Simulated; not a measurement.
# SrO (Fm-3m): Al_Sr, q = −1, part 2 of 2

One charge state (−1) of a substitutional impurity in SrO (Fm-3m), run in a cell of 54 host atoms with 1 Sr taken out and 1 Al put in.

Plane-wave PAW DFT, r2SCAN; relaxation and single points of a defect supercell at fixed charge in a uniform background.

So far: The starting structure; Geometry, r2SCAN.

### 3. Single point on the relaxed structure

Level of this step: plane-wave PAW DFT, r2SCAN; single point of a charged defect supercell on the structure relaxed with r2SCAN; PAW set soft_1.

Defect states can disperse in a cell of this size, so the energy is taken again at a 2×2×2 shifted mesh, on the relaxed structure. This run also reports how far each state near the gap is spread.

The sampling is now a 2×2×2 shifted mesh.

Input file qm1.point/input.yaml:

```yaml
crystal:
  checkpoint: "../qm1.relax.run"
  host: checkpoint
total_charge: -1
basis:
  ecutwfc: 500
  xc_grid: 2
hamiltonian:
  xc: r2scan
  pseudopotentials: { kind: paw, paw: { folder: soft_1 } }
kpoints:
  mp_grid: { grid: [2, 2, 2], shift: [0.5, 0.5, 0.5] }
scf:
  occupations: { method: fermi_dirac, width: 0.01 }
  max_iter: 60
output:
  forces: true
  eigenvalues: true
  charged_corrections:
    epsilon: 3.86
    static_epsilon: 21.43
    defect_position: [0.5, 0.5, 0.5]
  eigenstates: { localisation: true }
  populations: true
  band_densities: [{ bands: [v1, v1] }, { bands: [c1, c1] }]
  write_density: true
  write_potential: true
  volumetric_format: npy
checkpoint:
  read: "../qm1.relax.run"
  write: "../qm1.point.run"
  compress: false
  write_wavefunctions: false
  write_every: 100000
```

Started as:

```sh
> dft run input.yaml --threads 4 --pin off --max-ram 15073MiB --backend cpu --events-out ev --progress --plain --runs-dir out
```

Numbers of over 12 decimals in the logs are rounded to 6 here.

The program printed:

```text
[...]
crystal.checkpoint: the structure is that of <dir>, a `relax` run, at its step 12: its result, under r2scan at a charge of -1 e; 54 atoms read, 0 with a starting moment; crystal.structure_sha256 for this input is
[...]
Crystal: 54 atoms, lattice volume = 927.516 Å³
Basis set: ecut = 500 eV, 23505 PW (Γ), exchange–correlation on 160×160×160 points (8 copies of the dense FFT grid, shifted against one another)
Bands: 267, of which v1, the nominal top of the filled ones, is band 213 counted from 1 (212 counted from 0)
Symmetry: 1 space group operations
[...]
k-points: 4 of 8 (time reversal used)
[...]
Stability of the state it starts from, as read at its close in the unpolarized treatment: not read negative (Ritz values of 1 − χ₀K, real part plus size of imaginary part, from 1.0 to 1.4, by its mixing steps under no symmetry)
[...]
SCF iter   7: F=-108402.089834 eV  HF=-108402.089834 eV  |F-HF|=7.25e-9  |Δ(HF+E_count)|=   4.96e-8  Δρ=1.81e-6  dr2=2.84e-8  dr2_τ=1.84e-9  ethr=2.35e-11  ⟨swp⟩=21.5  Hψ=10092  notcnv=0
SCF 1 converged in 7 iterations: F = -108402.089834 eV  dr2 = 2.84e-8
[...]
SCF converged after 7 iterations
Free energy (F): -108402.089834 eV
[...]
Internal energy: -108402.089834 eV  (E = F + TS)
E sigma→0 (E₀):  -108402.089834 eV
Fermi energy:    10.868000 eV
[...]
--- Forces (eV/Å), atoms counted from 1 ---
  atom   1  Sr     0.00129217     0.00173809     0.00490428
  atom   2  O     -0.00111342     0.00001689     0.00199312
  [... 6 atoms left out ...]
  atom   9  Sr     0.00386266     0.02052260     0.01355741
  [... 1 atom left out ...]
  atom  11  Sr    -0.00905675     0.00017556     0.01297958
  [... 11 atoms left out ...]
  atom  23  Sr    -0.00016601    -0.01610289     0.01010823
  [... 3 atoms left out ...]
  atom  27  Al     0.07025515     0.00152048    -0.07043195
  [... 2 atoms left out ...]
  atom  30  O     -0.02934051    -0.00814161    -0.07452833
  [... 3 atoms left out ...]
  atom  34  O     -0.02009119    -0.06920271     0.00938315
  [... 1 atom left out ...]
  atom  36  O      0.07531498     0.00924683     0.02729756
  [... 9 atoms left out ...]
  atom  46  O     -0.09232340    -0.00464413     0.00920854
  [... 1 atom left out ...]
  atom  48  O     -0.01015793     0.07077283     0.01847613
  [... 3 atoms left out ...]
  atom  52  O     -0.01128205     0.00538404     0.08995542
  [... 2 atoms left out ...]
  max |Σ_I F_I| component: 5.16e-3 eV/Å
--- Charged-cell corrections in eV (Makov–Payne, q = -1.000 e, ε = 3.860 of the electrons, 21.430 with the ions) ---
[...]
E_corr1          = +0.552417  (monopole, q²α_M/2εL)
  F Makov-Payne    = n/a  (the rows are of the electrons' constant alone; dft place-levels tells what screens the charge)
[...]
--- Band table (eV) ---
[...]
[... further k-points left out ...]
--- Löwdin populations: 54 sites ---
  site symbol       q [e]
     0     Sr      8.3339
     1      O      7.3886
  [... 6 atoms left out ...]
     8     Sr      8.3394
  [... 1 atom left out ...]
    10     Sr      8.3419
  [... 11 atoms left out ...]
    22     Sr      8.3393
  [... 3 atoms left out ...]
    26     Al      2.8871
  [... 2 atoms left out ...]
    29      O      7.3746
  [... 3 atoms left out ...]
    33      O      7.3257
  [... 1 atom left out ...]
    35      O      7.3744
  [... 9 atoms left out ...]
    45      O      7.1665
  [... 1 atom left out ...]
    47      O      7.3261
  [... 3 atoms left out ...]
    51      O      7.1665
  [... 2 atoms left out ...]
  spilling = 0.018153 (of n_electrons = 426.000000)
--- Band densities, each state counted as filled ---
  window                                       electrons  max residual (eV)  cut levels
  bands: [v1, v1]                               2.000000             3.5e-9           0
  bands: [c1, c1]                               2.000000             3.2e-4           0
```

Elapsed: 2.3 min, on 4 threads of Arm Neoverse V1, shared host; peak memory 5.6 GiB; 8.8 min of CPU time.

In the SCF lines HF is the Harris–Foulkes energy and dr2 the Hartree energy of the density residual, in eV; the loop may stop once dr2 is under the threshold and the program's other checks hold. Hψ counts applications of the Hamiltonian.

Under r2SCAN at a 2×2×2 shifted mesh the largest force component on this structure is 0.09 eV/Å.

States next to the filling edge at the first k-point, on the run's own zero (eigenstates.tsv). The participation number counts the atoms that a state is spread over, of 54; bands count from 0.

```
spin  band  energy (eV)  occupation  participation  largest share on  share
both   207        7.161        2.00           16.5               O36   0.14
both   208        7.197        2.00           16.2               O36   0.11
both   209        7.201        2.00           15.2               O48   0.14
both   210        7.357        2.00            9.1               O30   0.19
both   211        7.379        2.00            5.4               O36   0.30
both   212       10.243        2.00            4.8              Al27   0.42
both   213       11.629        0.00           46.9               Sr1   0.03
both   214       11.677        0.00           47.4              Sr47   0.03
both   215       11.681        0.00           47.4               Sr3   0.03
both   216       12.104        0.00           42.6              Sr37   0.05
both   217       12.144        0.00           44.6              Sr37   0.05
```

Under r2SCAN at the first k-point of a 2×2×2 shifted mesh, the highest filled state is spread over 5 of 54 atoms, and the lowest empty one, 1.39 eV above it, is spread over 47 of 54 atoms.

Valence electrons by atom (Löwdin), nearest atoms first, with the excess over far atoms of the same element, which can also hold differences between inequivalent host sites (the log counts sites from 0):

```
atom  distance from the centre (Å)  electrons  excess
Al27                          0.54      2.887       -
 O46                          2.26      7.166  -0.211
 O52                          2.27      7.166  -0.211
 O34                          2.84      7.326  -0.052
 O48                          2.84      7.326  -0.052
 O30                          2.95      7.375  -0.003
 O36                          2.96      7.374  -0.003
Sr11                          3.44      8.342   0.009
```

Smooth density of the highest filled band in the ac plane at fractional y = 0.500, through the centre, with atoms of Sr and Al within 0.45 Å of it.

Values in Å⁻³, 13 rows by 16 columns, each cell a mean:
```
0.00 0.00 0.00 0.00 0.00 0.00 0.00 0.00 0.00 0.00 0.00 0.00 0.00 0.00 0.00 0.00
0.00 0.00 0.00 0.00 0.00 0.00 0.00 0.00 0.00 0.00 0.00 0.00 0.00 0.00 0.00 0.00
0.00 0.00 0.00 0.00 0.00 0.00 0.00 0.00 0.00 0.00 0.00 0.00 0.00 0.00 0.00 0.00
0.00 0.00 0.00 0.00 0.00 0.01 0.01 0.01 0.00 0.00 0.00 0.00 0.00 0.00 0.00 0.00
0.00 0.00 0.00 0.00 0.01 0.02 0.04 0.04 0.02 0.01 0.00 0.00 0.00 0.00 0.00 0.00
0.00 0.00 0.00 0.00 0.01 0.03 0.09 0.16 0.12 0.04 0.01 0.00 0.00 0.00 0.00 0.00
0.00 0.00 0.00 0.00 0.00 0.02 0.07 0.16 0.09 0.05 0.02 0.00 0.00 0.00 0.00 0.00
0.00 0.00 0.00 0.00 0.00 0.00 0.02 0.06 0.04 0.02 0.01 0.00 0.00 0.00 0.00 0.00
0.00 0.00 0.00 0.00 0.00 0.00 0.00 0.01 0.01 0.00 0.00 0.00 0.00 0.00 0.00 0.00
0.00 0.00 0.00 0.00 0.00 0.00 0.00 0.00 0.00 0.00 0.00 0.00 0.00 0.00 0.00 0.00
0.00 0.00 0.00 0.00 0.00 0.00 0.00 0.00 0.00 0.00 0.00 0.00 0.00 0.00 0.00 0.00
0.00 0.00 0.00 0.00 0.00 0.00 0.00 0.00 0.00 0.00 0.00 0.00 0.00 0.00 0.00 0.00
0.00 0.00 0.00 0.00 0.00 0.00 0.00 0.00 0.00 0.00 0.00 0.00 0.00 0.00 0.00 0.00
```
Columns run along a (10.9 Å), rows up along c (10.9 Å). Atoms in or near the plane, at fractional coordinates: Sr at (0.17, 0.16), Sr at (0.18, 0.50), Sr at (0.19, 0.81), Sr at (0.50, 0.16), Al at (0.55, 0.45), Sr at (0.50, 0.82), Sr at (0.85, 0.15), Sr at (0.84, 0.50), Sr at (0.84, 0.83).

Smooth density of the lowest empty band in the ac plane at fractional y = 0.500, through the centre, with atoms of Sr and Al within 0.45 Å of it.

Ten steps, logarithmic in the rise over the least value, from '_' (0.05 × 1e-3 Å⁻³) to '@' (5.67 × 1e-3 Å⁻³), each cell a mean:
```
######%%%%%%##########%%%%%%%%######%%%%%%%%%%%%%%%%%%%%%%%%##
%%####%%@@@@%%##########%%@@@@%%####%%%%%%%%%%@@@@@@@@%%%%%%%%
%%%%%%%%@@@@@@%%########%%@@@@@@%%%%%%%%%%%%@@@@@@@@@@@@@@%%%%
%%%%@@@@%%**##%%%%%%%%%%%%@@##++##@@@@%%%%%%@@@@@@==++@@@@@@%%
%%%%%%@@@@++::##@@%%%%%%%%@@%%++==%%@@%%%%%%%%@@@@%%++##@@@@%%
########%%%%##**##%%%%%%%%%%%%####%%%%%%####%%%%@@@@@@@@@@%%%%
##########%%@@%%################%%@@@@%%######%%%%%%@@@@@@%%%%
##########%%%%%%%%**************##%%%%%%%%########%%%%%%@@%%%%
%%%%####%%%%%%%%%%##**++++++++++**##%%%%%%%%%%##%%%%%%%%%%%%%%
%%%%@@%%%%@@@@%%%%##**++==----==++**####%%%%@@@@%%%%@@@@%%%%%%
%%%%@@@@%%%%@@%%####**++==::::::==++****##%%@@@@@@%%@@@@%%%%%%
####%%@@%%--++######**++==--::..::--++****####%%%%==++%%%%%%##
######%%%%%%++##%%%%##**++====::____--++******##%%%%**##@@%%##
%%####%%@@@@@@%%@@%%%%####**++==::__..==******##%%@@@@@@@@@@%%
%%%%%%%%%%%%%%%%%%%%%%%%%%##**++++==--==++**######%%%%%%%%%%%%
%%%%%%%%%%%%%%%%####%%%%%%%%##******++++==++**####%%%%%%####%%
%%%%%%%%%%%%%%%%######%%%%%%%%##********++++**##%%%%%%########
%%%%@@@@@@@@%%%%%%######%%@@@@%%##########****##%%@@%%%%####%%
%%%%@@@@%%@@@@@@%%%%####%%@@@@%%%%%%%%######%%%%@@@@@@%%%%%%%%
%%%%@@@@##--%%@@@@%%%%%%%%@@##--##@@@@%%%%%%%%@@@@##**%%%%%%%%
%%%%@@@@@@****@@@@@@%%%%@@@@@@##++%%@@%%%%##%%%%@@%%--++@@@@%%
%%%%%%@@@@@@@@@@@@@@@@%%%%@@@@%%%%@@@@%%%%####%%%%%%@@%%##%%%%
%%%%%%%%%%@@@@%%%%%%%%%%%%%%%%%%%%%%%%%%%%######%%%%@@@@%%####
####%%%%%%%%%%%%%%%%%%%%%%%%%%####%%%%%%%%%%%%%%%%%%%%%%%%%%##
```
Columns run along a (10.9 Å), rows up along c (10.9 Å). Atoms in or near the plane, at fractional coordinates: Sr at (0.17, 0.16), Sr at (0.18, 0.50), Sr at (0.19, 0.81), Sr at (0.50, 0.16), Al at (0.55, 0.45), Sr at (0.50, 0.82), Sr at (0.85, 0.15), Sr at (0.84, 0.50), Sr at (0.84, 0.83).

Electrostatic potential energy in the ac plane at fractional y = 0.500, through the centre, with atoms of Sr and Al within 0.45 Å of it. With pseudopotentials it is smooth inside the atoms' cores, unlike the true potential.

Ten even steps from '0' (-143 eV) to '9' (12 eV), each cell a mean:
```
9999999999999999999999999999999
9999999999999999999999998899999
9998668999999755799999985358999
9997202699999610279999983004899
9998500279999840038999997201699
9999853479999986458999999865799
9999998889999999889999999999999
9999999999999999999999999999999
9999999999999999999999999999999
9998889999999999999999998899999
9997446899999999999999985358999
9997101589999998999999984003899
9998610389999999999999997302699
9999976689999999999899999866899
9999999999999999988899999999999
9999999999999999999999999999999
9999999999999999999999999999999
9998899999999888999999999999999
9986347999999744799999986568999
9986002799999710169999985003899
9998400589999851038999997200589
9999875789999997668999999854689
9999999999999999999999999998899
9999999999999999999999999999999
```
Columns run along a (10.9 Å; values clipped at the 3rd and 97th percentile), rows up along c (10.9 Å). Atoms in or near the plane, at fractional coordinates: Sr at (0.17, 0.16), Sr at (0.18, 0.50), Sr at (0.19, 0.81), Sr at (0.50, 0.16), Al at (0.55, 0.45), Sr at (0.50, 0.82), Sr at (0.85, 0.15), Sr at (0.84, 0.50), Sr at (0.84, 0.83).

From the caveats of place-levels on the r2SCAN run of this state at a 2×2×2 shifted mesh, each cut to its opening words:

- charge −1: its alignment with the host at atomic sites is doubtful: the cell is too small to show whether the defect's potential has decayed: take a larger one
- charge −1: the far atoms show a dipole or second moment of the defect's charge, for which the correction takes or leaves out 0.201 eV: further moments aren't read, and [...]

### 4. Summary of results

| Property | Result |
| --- | --- |
| charge | −1 |
| total moment | none, the run has no spin polarisation |
| energy gained in the first finished relaxation of this state as set up | 1.59 eV, from the randomly displaced start |
| largest displacement from the ideal sites | 0.53 Å |
| neighbours of Al27 | O 1.89, O 1.89, O 2.88, O 2.88, Sr 3.24, O 3.35, O 3.36 Å |
| move of Al27 off its site | 0.53 Å |
| highest filled state at the first k-point | spread over 5 of 54 atoms |
| lowest empty state at the first k-point | 1.39 eV above it, spread over 47 of 54 atoms |

**Reading.** At charge −1 the cell relaxes by 1.59 eV from its start (a figure that depends in part on that start) in its first finished relaxation; after the last one (r2SCAN) atoms stand up to 0.53 Å from the ideal sites; at the first k-point the highest filled state is spread over 5 of 54 atoms and the lowest empty one lies 1.39 eV above it. place-levels (r2SCAN) holds charge −1 at 0 μB, and puts (0/−1) at 4.08 eV above the valence top, with a gap of 3.80 eV. The energy fell by 1.591 eV from the randomly displaced start; against the sites as typed, Al27 ends farthest off, by 0.53 Å, once the mean shift is taken out. Against a neutral run at the same places, place-levels reads the difference in charge as narrow (1.22 Å where it is widest against the cell, wide from 1.55 Å); the carrier so read can be that of either run. What this leaves open: r2SCAN makes the gap too small and tends to spread out bound carriers.

[Logs are printed without paths, hosts, clocks, repeated set-up lines and the standing remarks that a program may print on its own settings, such as how far it seeks lower states.]

[Hosts, paths, dates, database ids (printed as entryN), source tags and the programs' standing remarks are cut or masked in the printed files.]

[A defect's name tells the site on which it was built; relaxed atoms can leave that site.]

[For some hosts the program warned that the k-mesh of the response run may be too coarse for force constants and the static dielectric constant; such warnings are not shown here.]
